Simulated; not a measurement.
# CsSnBr3 (Pm-3m): following an unstable mode

Wanted: the energy along a soft mode of CsSnBr3 (Pm-3m) and the structure at the end.

Method: DFT PBEsol, scalar-relativistic, plane waves, PAW; PAW set soft_1.

Report form: the programs' logs are mostly left out.

In doubt: the program warns that the response may not be converged on this k-mesh (step 8), which bears on the force constants and all frequencies.

### Step 1. The structure

The structure is cubic, space group Pm-3m (No. 221). Conventional cell: a = 5.765 Å, b = 5.765 Å, c = 5.765 Å, α = 90.00°, β = 90.00°, γ = 90.00°. Cs has 12 Br at 4.08 Å nearest. Nearest to Sn lie 6 Br at 2.88 Å. Nearest to Br lie 2 Sn at 2.88 Å and 4 Cs at 4.08 Å. Farther neighbours and most contacts between anions are not listed.

### Step 2. The dispersion

The cell comes from relaxations at this level that are not shown. Stability and thermal properties need the whole zone. Linear response on a 2×2×2 q mesh gives force constants as far as a supercell of that size would.

Input file input.yaml:

```yaml
crystal:
  lattice:
    - [5.7651903448, 0.0, 0.0]
    - [0.0, 5.7651903448, 0.0]
    - [0.0, 0.0, 5.7651903448]
  atoms:
    - { symbol: Cs, position: [0.0, 0.0, 0.0] }
    - { symbol: Sn, position: [0.5, 0.5, 0.5] }
    - { symbol: Br, position: [0.5, 0.0, 0.5] }
    - { symbol: Br, position: [0.5, 0.5, 0.0] }
    - { symbol: Br, position: [0.0, 0.5, 0.5] }
kpoints:
  mp_grid: { grid: [6, 6, 6] }
hamiltonian:
  xc: pbesol
  pseudopotentials: { kind: paw, paw: { folder: soft_1 }, xc_functional: pbe }
scf:
  occupations: { method: gaussian, width: 0.02 }
output:
  eigenvalues: true
phonons:
  method: dfpt
  qmesh: [2, 2, 2]
  temperatures: { t_max: 1000, t_step: 50 }
  qpath:
    path:
      - [[0.0, 0.0, 0.0], [0.0, 0.5, 0.0], [0.5, 0.5, 0.0], [0.0, 0.0, 0.0], [0.5, 0.5, 0.5], [0.0, 0.5, 0.0]]
      - [[0.5, 0.5, 0.5], [0.5, 0.5, 0.0]]
    npoints: 10
```

Started as:

```bash
dft run input.yaml --threads 4 --pin off --max-ram 10240MiB --backend cpu --events-out ev --progress --plain --runs-dir out
```

Elapsed: 3.9 min, on 4 threads of Arm Neoverse V1, shared host; peak memory 1.4 GiB.

This step gave:

- gap on the k-mesh: 0.2196 eV
- volume per atom: 38.32 Å³
- sum-rule residual before enforcement: 3.33e-5 eV/Å²
- lowest frequency on the path: -24.07 cm⁻¹
- point group: m-3m
- highest frequency on the path or at a solved wavevector: 157.6 cm⁻¹
- highest optical mode at the zone centre (no LO-TO term): 67.76 cm⁻¹
- lowest optical zone-centre mode: 6.02 cm⁻¹
- lowest mode on the q mesh (acoustic modes at Γ apart): -24.07 cm⁻¹

Frequencies (cm⁻¹) solved at each irreducible wavevector; negative means imaginary. Frequencies by wavevector, by row:

```csv
q in reciprocal lattice units,star,mode 1,mode 2,mode 3,mode 4,mode 13,mode 14,mode 15
0 0 0,1,0,0,0,6,67.8,67.8,67.8
0 0 -0.5,3,12.9,12.9,18.5,18.5,72.6,125.1,150.7
0 -0.5 -0.5,3,-24.1,14.7,16.2,16.2,123.7,137.7,154.6
-0.5 -0.5 -0.5,1,-24.1,-24.1,-24.1,16.2,137.5,137.5,157.6
```

Interpolated from a 2×2×2 q mesh, with the LO-TO term (at Γ the limit along the path; where Γ stands inside the path, tables give the limit on arrival). Phonon branches along the path, in cm⁻¹:

```csv
point,branch 1,branch 2,branch 3,branch 4,branch 12,branch 13,branch 14,branch 15
Γ,0,0,0,6,38,68,68,150
halfway,10,10,15,15,70,70,87,153
X,13,13,18,18,73,73,125,151
halfway,-5,14,15,25,92,112,124,152
M,-24,15,16,16,124,124,138,155
halfway,12,13,19,22,88,91,101,149
Γ,0,0,0,6,38,68,68,150
halfway,13,14,14,18,92,104,104,147
R,-24,-24,-24,16,124,138,138,158
halfway,-10,6,15,16,106,117,124,152
X,13,13,18,18,73,73,125,151
jump to R,-24,-24,-24,16,124,138,138,158
halfway,-24,-7,-7,16,124,124,138,155
M,-24,15,16,16,124,124,138,155
```

Symmetry leaves 4 wavevectors to solve. The lowest mode among them, the acoustic zeros apart, lies at q = (0, -0.5, -0.5) and is imaginary, 24.1i cm⁻¹, so the energy falls along it.

### Step 3. The mode frozen in, largest atomic shift 0 Å

The mode followed lies at q = (-0.5, -0.5, -0.5) with frequency 24.0i cm⁻¹ and is 3-fold degenerate, the softest among the wavevectors solved. At small amplitude the distorted cell has space group no. 140 by a symmetry search on the positions. The undistorted cell that holds it gives the zero of energy on the same k mesh.

System of this step: CsSnBr3. It takes space group Pm-3m (No. 221, cubic). Conventional cell: a = 5.765 Å, b = 5.765 Å, c = 5.765 Å, α = 90.00°, β = 90.00°, γ = 90.00°. Cs has 12 Br at 4.08 Å nearest. Nearest to Sn lie 6 Br at 2.88 Å. Nearest to Br lie 2 Sn at 2.88 Å and 4 Cs at 4.08 Å. Farther neighbours and most contacts between anions are not listed.

input.yaml, the sections that differ from step 2:

```yaml
crystal:
  lattice:
    - [5.7651903448, 5.7651903448, 0.0]
    - [5.7651903448, 0.0, 5.7651903448]
    - [5.7651903448, 0.0, -5.7651903448]
  atoms:
    - { symbol: Cs, position: [0.0, 0.5, 0.5] }
    - { symbol: Cs, position: [0.0, 0.0, 1.0] }
    - { symbol: Sn, position: [0.5, 0.25, 0.75] }
    - { symbol: Sn, position: [0.5, 0.75, 0.25] }
    - { symbol: Br, position: [0.0, 0.5, 0.0] }
    - { symbol: Br, position: [0.0, 0.0, 0.5] }
    - { symbol: Br, position: [0.5, 0.0, 1.0] }
    - { symbol: Br, position: [0.5, 0.5, 0.5] }
    - { symbol: Br, position: [0.5, 0.5, 0.0] }
    - { symbol: Br, position: [0.5, 0.0, 0.5] }
output:
  forces: true
  stress: true
  eigenvalues: true
# kpoints, hamiltonian, scf: as in step 2
# phonons: removed
```

It took 7.4 s on 4 threads; peak memory 1 GiB.

Numbers from this step:

| Item | Value |
| --- | --- |
| pressure | -0.05160 GPa |
| gap on the k-mesh | 0.2218 eV |
| energy from the undistorted cell | 0 meV/atom |

The run ends at a pressure of -0.05 GPa.

### Step 4. The mode frozen in, largest atomic shift 0.45 Å

The atoms are moved along the unstable eigenvector, the largest shift by 0.45 Å, with the cell fixed.

input.yaml, the sections that differ from step 3:

```yaml
crystal:
  lattice:
    - [5.7651903448, 5.7651903448, 0.0]
    - [5.7651903448, 0.0, 5.7651903448]
    - [5.7651903448, 0.0, -5.7651903448]
  atoms:
    - { symbol: Cs, position: [0.0, 0.5, 0.5] }
    - { symbol: Cs, position: [0.0, 0.0, 1.0] }
    - { symbol: Sn, position: [0.5, 0.25, 0.75] }
    - { symbol: Sn, position: [0.5, 0.75, 0.25] }
    - { symbol: Br, position: [0.0, 0.5, 0.0] }
    - { symbol: Br, position: [0.0, 0.0, 0.5] }
    - { symbol: Br, position: [0.5, 0.0390273324, 1.0390273324] }
    - { symbol: Br, position: [0.5, 0.4609726676, 0.4609726676] }
    - { symbol: Br, position: [0.5, 0.5390273324, -0.0390273324] }
    - { symbol: Br, position: [0.5, -0.0390273324, 0.5390273324] }
# kpoints, hamiltonian, scf, output: as in step 3
```

The job ended after 13 s (4 threads; peak memory 1.1 GiB; 52 s of CPU time).

This step gave:

* pressure: -0.2233 GPa
* gap on the k-mesh: 0.4641 eV
* energy from the undistorted cell: -3.171 meV/atom

The energy, extrapolated to zero smearing, is -3.17 meV/atom against the undistorted cell.

The run ends at a pressure of -0.22 GPa, with forces up to 0.0035 eV/Å.

### Step 5. Energy along the mode, all amplitudes (two of the runs are shown above)

An imaginary frequency means negative curvature, so the energy should fall and then rise again as anharmonic terms take over.

Numbers from this step:

```
depth at the lowest point sampled  : 3.171 meV/atom
largest atomic shift at that point : 0.45 Å
```

Energy from the parent against largest atomic shift:

```csv
largest atomic shift (Å),energy from the parent (meV/atom)
0.000,0
0.040,-0.048
0.080,-0.191
0.140,-0.565
0.220,-1.29
0.320,-2.33
0.450,-3.17
0.600,-1.77
```

Displacement at unit largest shift by atom:

```csv
atom,x (Å),y (Å),z (Å),size
Cs1,0.00,0.00,0.00,0.00
Cs2,0.00,0.00,0.00,0.00
Sn3,0.00,0.00,0.00,0.00
Sn4,0.00,0.00,0.00,0.00
Br5,0.00,0.00,0.00,0.00
Br6,0.00,0.00,0.00,0.00
Br7,1.00,0.00,0.00,1.00
Br8,-1.00,0.00,0.00,1.00
Br9,0.00,0.00,1.00,1.00
Br10,0.00,0.00,-1.00,1.00
```

The lowest of the steps tried is at 0.45 Å, 3.17 meV/atom below the parent; the bottom of the well need not coincide with a step.

### Step 6. Relaxing from the distorted cell

Starting from the lowest point found, all atoms and the cell are let go, so that strain and other modes of the same symmetry can join in.

Edit input.yaml of step 4 so:

```diff
@@ -27 +27,6 @@
   eigenvalues: true
+relax:
+  adjacent_minimum: "off"
+  f_tol: 0.002
+  max_steps: 120
+  cell: { stress_tol: 0.03 }
```

Elapsed: 80 s, on 4 threads; peak memory 1.2 GiB.

Step by step:

```csv
step,energy less that of the first step (eV),largest force component (eV/Å),pressure (GPa),volume (Å³)
1,0.0000,0.0035,-0.22,383.24
2,-0.0075,0.0113,-0.09,380.70
3,-0.0116,0.0172,0.02,378.28
4,-0.0134,0.0094,0.04,377.39
5,-0.0139,0.0019,-0.01,377.78
6,-0.0140,0.0005,0.00,377.45
7*,-0.0137,0.0005,0.00,377.45
```

Relaxation steps marked * repeat the geometry before them on a plane-wave basis chosen anew for their cell, so energy and pressure can jump there.

Forces are held to the 16 operations that the run works with; a distortion that breaks them can't arise in this run.

```csv
"conventional cell, symmetrised",before,after,change
a (Å),8.153,8.057,-1.2 %
b (Å),8.153,8.057,-1.2 %
c (Å),11.530,11.630,+0.9 %
volume (Å³/atom),38.32,37.75,-1.5 %
```

The atoms that moved most (Å, as changes of fractional coordinates times the final cell):

```csv
atom,dx,dy,dz,length
Br7,0.105,0.000,0.000,0.105
Br9,0.000,0.000,0.105,0.105
Br10,0.000,0.000,-0.105,0.105
Br8,-0.105,0.000,0.000,0.105
```

This step gave:

| Property | Result |
| --- | --- |
| pressure | 0.003508 GPa |
| gap on the k-mesh | 0.4134 eV |
| volume per atom | 37.75 Å³ |

The distorted start has space group I4/mcm; the relaxation ends in I4/mcm.

### Step 7. The new phase in its own primitive cell

The relaxed structure is symmetrised, reduced to its primitive cell and relaxed tightly, as its phonons need.

Input file input.yaml:

```yaml
crystal:
  lattice:
    - [-4.0282847537, 4.0282847537, 5.8151410137]
    - [4.0282847537, -4.0282847537, 5.8151410137]
    - [4.0282847537, 4.0282847537, -5.8151410137]
  atoms:
    - { symbol: Cs, position: [0.25, 0.75, 0.5] }
    - { symbol: Cs, position: [0.75, 0.25, 0.5] }
    - { symbol: Sn, position: [0.0, 0.0, 0.0] }
    - { symbol: Sn, position: [0.5, 0.5, 0.0] }
    - { symbol: Br, position: [0.75, 0.75, 0.0] }
    - { symbol: Br, position: [0.25, 0.25, 0.0] }
    - { symbol: Br, position: [0.7017979233, 0.2017979233, 0.9035958465] }
    - { symbol: Br, position: [0.2982020767, 0.7982020767, 0.0964041535] }
    - { symbol: Br, position: [0.7982020767, 0.7017979233, 0.5] }
    - { symbol: Br, position: [0.2017979233, 0.2982020767, 0.5] }
kpoints:
  mp_grid: { grid: [6, 6, 6] }
hamiltonian:
  xc: pbesol
  pseudopotentials: { kind: paw, paw: { folder: soft_1 }, xc_functional: pbe }
scf:
  occupations: { method: fixed }
output:
  forces: true
  stress: true
  eigenvalues: true
relax:
  adjacent_minimum: "off"
  f_tol: 0.001
  max_steps: 60
  cell: { stress_tol: 0.01 }
```

Run time: 26 s. Hardware: 4 threads; peak memory 1.2 GiB.

Little changed from the start: no atom moved by 0.005 Å and no cell edge by 0.1 %.

Numbers from this step:

| Property | Result |
| --- | --- |
| direct gap on mesh | 0.4134 eV |

The largest force component left is 0.34 meV/Å and the pressure is 0.004 GPa, within the tolerances set. The cell now holds 37.75 Å³/atom.

### Step 8. Modes of the new phase, occupations fixed

A relaxed structure may still be a saddle point, so its zone-centre modes are computed. The response to a homogeneous field gives the Born charges and the dielectric tensor.

Edit input.yaml of step 7 so:

```diff
@@ -12,4 +12,4 @@
     - { symbol: Br, position: [0.25, 0.25, 0.0] }
-    - { symbol: Br, position: [0.7017979233, 0.2017979233, 0.9035958465] }
-    - { symbol: Br, position: [0.2982020767, 0.7982020767, 0.0964041535] }
+    - { symbol: Br, position: [0.7017979233, 0.2017979233, 0.9035958466] }
+    - { symbol: Br, position: [0.2982020767, 0.7982020767, 0.0964041534] }
     - { symbol: Br, position: [0.7982020767, 0.7017979233, 0.5] }
@@ -24,9 +24,6 @@
 output:
-  forces: true
-  stress: true
   eigenvalues: true
-relax:
-  adjacent_minimum: "off"
-  f_tol: 0.001
-  max_steps: 60
-  cell: { stress_tol: 0.01 }
+phonons:
+  method: dfpt
+  dielectric: true
+  rigid_motions: translations
```

The job ended after 32 min (4 threads; peak memory 8.1 GiB).

This step gave:

| Item | Value |
| --- | --- |
| sum-rule residual before enforcement | 2.21e-4 eV/Å² |
| miss of the charge sum rule | 0.04184 e |
| estimated error of the dielectric tensor | 0.07939 |
| estimated error of the Born charges | 0.04476 e |
| point group | 4/mmm |
| highest optical mode at the zone centre (no LO-TO term) | 151.4 cm⁻¹ |
| lowest optical zone-centre mode | 2.72 cm⁻¹ |
| mean high-frequency dielectric constant | 6.954 |
| largest Born charge (third of the trace) | 4.851 e |
| mean static dielectric constant | 48.39 |
| top of the zone-centre spectrum with the field | 156.5 cm⁻¹ |

Without the LO-TO term. Patterns of degenerate modes are one choice out of their space. The modes at Γ (shares of kinetic energy by element, %):

```csv
mode,frequency (cm⁻¹),symmetry,Cs %,Sn %,Br %
1,0.0,acoustic,27,24,49
2,0.0,acoustic,27,24,49
3,0.0,acoustic,27,24,49
4,2.7,Eg,25,0,75
5,2.7,Eg,25,0,75
6,26.8,Eu,57,6,37
7,26.8,Eu,57,6,37
8,34.5,Eg,74,0,26
9,34.5,Eg,74,0,26
10,37.9,A1g,0,0,100
11,40.8,Eu,16,4,80
12,40.8,Eu,16,4,80
13,42.4,B2g,96,0,4
14,42.8,A2u,45,17,38
15,47.8,B1u,0,0,100
16,50.5,Eu,0,14,86
17,50.5,Eu,0,14,86
18,53.0,A2u,22,9,68
19,61.4,A2u,5,50,45
20,62.2,Eu,0,55,45
21,62.2,Eu,0,55,45
22,63.1,Eg,0,0,100
23,63.1,Eg,0,0,100
24,66.2,B2g,4,0,96
25,119.1,A1u,0,100,0
26,121.2,Eu,0,97,3
27,121.2,Eu,0,97,3
28,130.1,A2g,0,0,100
29,130.8,B1g,0,0,100
30,151.4,A2g,0,0,100
```

Displacements in mode 6 (26.8 cm⁻¹), the largest set to 1:
```
Cs1 -0.05  1.00  0.00
Cs2 -0.05  1.00  0.00
Sn3 -0.06 -0.34  0.00
Sn4  0.09 -0.33  0.00
Br5  0.05 -0.97  0.00
Br6  0.05 -0.97  0.00
Br7  0.25 -0.12  0.00
Br8  0.25 -0.12  0.00
Br9 -0.24 -0.09  0.00
Br10-0.24 -0.09  0.00
```

Displacements in mode 30 (151.4 cm⁻¹), the largest set to 1:
```
Cs1  0.00  0.00  0.00
Cs2  0.00  0.00  0.00
Sn3  0.00  0.00  0.00
Sn4  0.00  0.00  0.00
Br5  0.00  0.00  1.00
Br6  0.00  0.00 -1.00
Br7 -0.72  0.72  0.00
Br8  0.72 -0.72  0.00
Br9  0.72  0.72  0.00
Br10-0.72 -0.72  0.00
```

Optical modes at the zone centre, without and with the macroscopic field of the longitudinal modes; each column is sorted by frequency, so a row need not hold one and the same mode. Modes with and without the field, by row:

```csv
rank among optical modes,no field (cm⁻¹),"q along (1, 0, 0) (cm⁻¹)","q along (0, 0, 1) (cm⁻¹)"
1,2.7,2.7,2.7
2,2.7,2.7,2.7
3,26.8,26.8,26.8
4,26.8,28.2,26.8
5,34.5,34.5,34.5
6,34.5,34.5,34.5
7,37.9,37.9,37.9
8,40.8,40.8,40.8
9,40.8,40.9,40.8
10,42.4,42.4,42.4
11,42.8,42.8,44.3
12,47.8,47.8,47.8
13,50.5,50.5,50.5
14,50.5,50.7,50.5
15,53,53,55.5
16,61.4,61.4,62.2
17,62.2,62.2,62.2
18,62.2,63.1,63.1
19,63.1,63.1,63.1
20,63.1,66.2,66.2
21,66.2,119.1,119.1
22,119.1,119.8,121.2
23,121.2,121.2,121.2
24,121.2,130.1,130.1
25,130.1,130.8,130.8
26,130.8,151.4,149.2
27,151.4,156.5,151.4
```

Born charge (rows field, columns displacement) (e), principal values of the symmetric part by kind of site:

```csv
atom,atoms with these values,low,middle,high,mean
Cs1,2,1.28,1.28,1.38,1.31
Sn3,2,4.78,4.78,4.98,4.85
Br5,2,-5.24,-0.66,-0.66,-2.19
Br7,4,-4.78,-0.62,-0.56,-1.99
```

In full for Cs1:

```
1.28 0.00 0.00
0.00 1.28 0.00
0.00 0.00 1.38
```

High-frequency dielectric tensor:

```
6.46 0.00 0.00
0.00 6.46 0.00
0.00 0.00 7.94
```

Static dielectric tensor (ions relaxed, fixed cell):

```
45.10  0.00  0.00
 0.00 45.10  0.00
 0.00  0.00 54.96
```

Transverse modes. Infrared lines, with heights relative to the strongest:

```csv
position (cm⁻¹),relative intensity
3,0.0
27,3.1
34,0.0
38,0.0
41,0.7
42,0.0
43,5.6
48,0.0
50,1.3
53,15
61,40
62,100
63,0.0
66,0.0
119,0.0
121,1.5
130,0.0
131,0.0
151,0.0
```

Before it was imposed, the acoustic sum rule was missed by 2.2e-4 eV/Å² and the charge sum rule by 0.042 e. The charge miss is large and points to the mesh or the basis. The lowest optical mode is real, 2.7 cm⁻¹.

The log warns of the k mesh: “the force constants stand on the 6×6×6 k-mesh, whose period is 9.37 times the interband length at k = (0.0000, 0.0000, 0.0000), direct gap 0.413 eV, under 14: take them and everything formed from them as unconverged”.

### Step 9. Outcome

```yaml
unstable_mode_of_the_parent: q = (-0.5, -0.5, -0.5), 24i cm⁻¹
depth_at_the_lowest_point_sampled: 3.17 meV/atom
largest_atomic_shift_at_that_point: 0.45 Å
space_group_reached_within_0p01_a: I4/mcm
energy_gained_over_the_parent_first_relaxation_on_the_mesh_of_the_frozen_mode: 4.54 meV/atom
volume_per_atom_phase_reached: 37.7 Å³
gap_on_the_k_mesh_phase_reached: 0.413 eV
lowest_optical_zone_centre_mode_phase_reached: 2.7 cm⁻¹
highest_optical_mode_at_the_zone_centre_no_lo_to_term_phase_reached: 151 cm⁻¹
```

Along this mode the structure falls into I4/mcm, 4.54 meV/atom below the parent. At the parent's cell the well is 3.171 meV/atom deep on the steps tried, with its lowest point at a shift of 0.45 Å. Relaxing atoms and cell changes the gain by +1.37 meV/atom against the lowest step (energies at zero smearing). The new phase has no imaginary mode at the zone centre of its cell; other wavevectors were not checked. Of the 4 patterns followed to their end from this parent, this one ends 0.103 meV/atom above the lowest, P4/mbm. Another end point lies within 1 meV/atom; how such a difference moves with mesh and cutoff was not tested. Each path keeps the symmetry of its pattern, so a lower phase may lie along a pattern not tried. With the field response the log warns that the k mesh is coarse for the force constants too, so the frequencies may not be converged. An optical mode within 15 cm⁻¹ of zero is at the mercy of small errors in the force constants, and even its sign is uncertain. Spin-orbit coupling is left out, which can matter for the heavy elements here. The PAW files were made for PBE and serve the other functionals too. A phonon run warned that its eigensolver left some bands unconverged in a pass.

[Logs are printed without paths, hosts, clocks, repeated set-up lines and the standing remarks that a program may print on its own settings, such as how far it seeks lower states.]

[Hosts, paths, dates, database ids (printed as entryN), source tags and the programs' standing remarks are cut or masked in the printed files.]
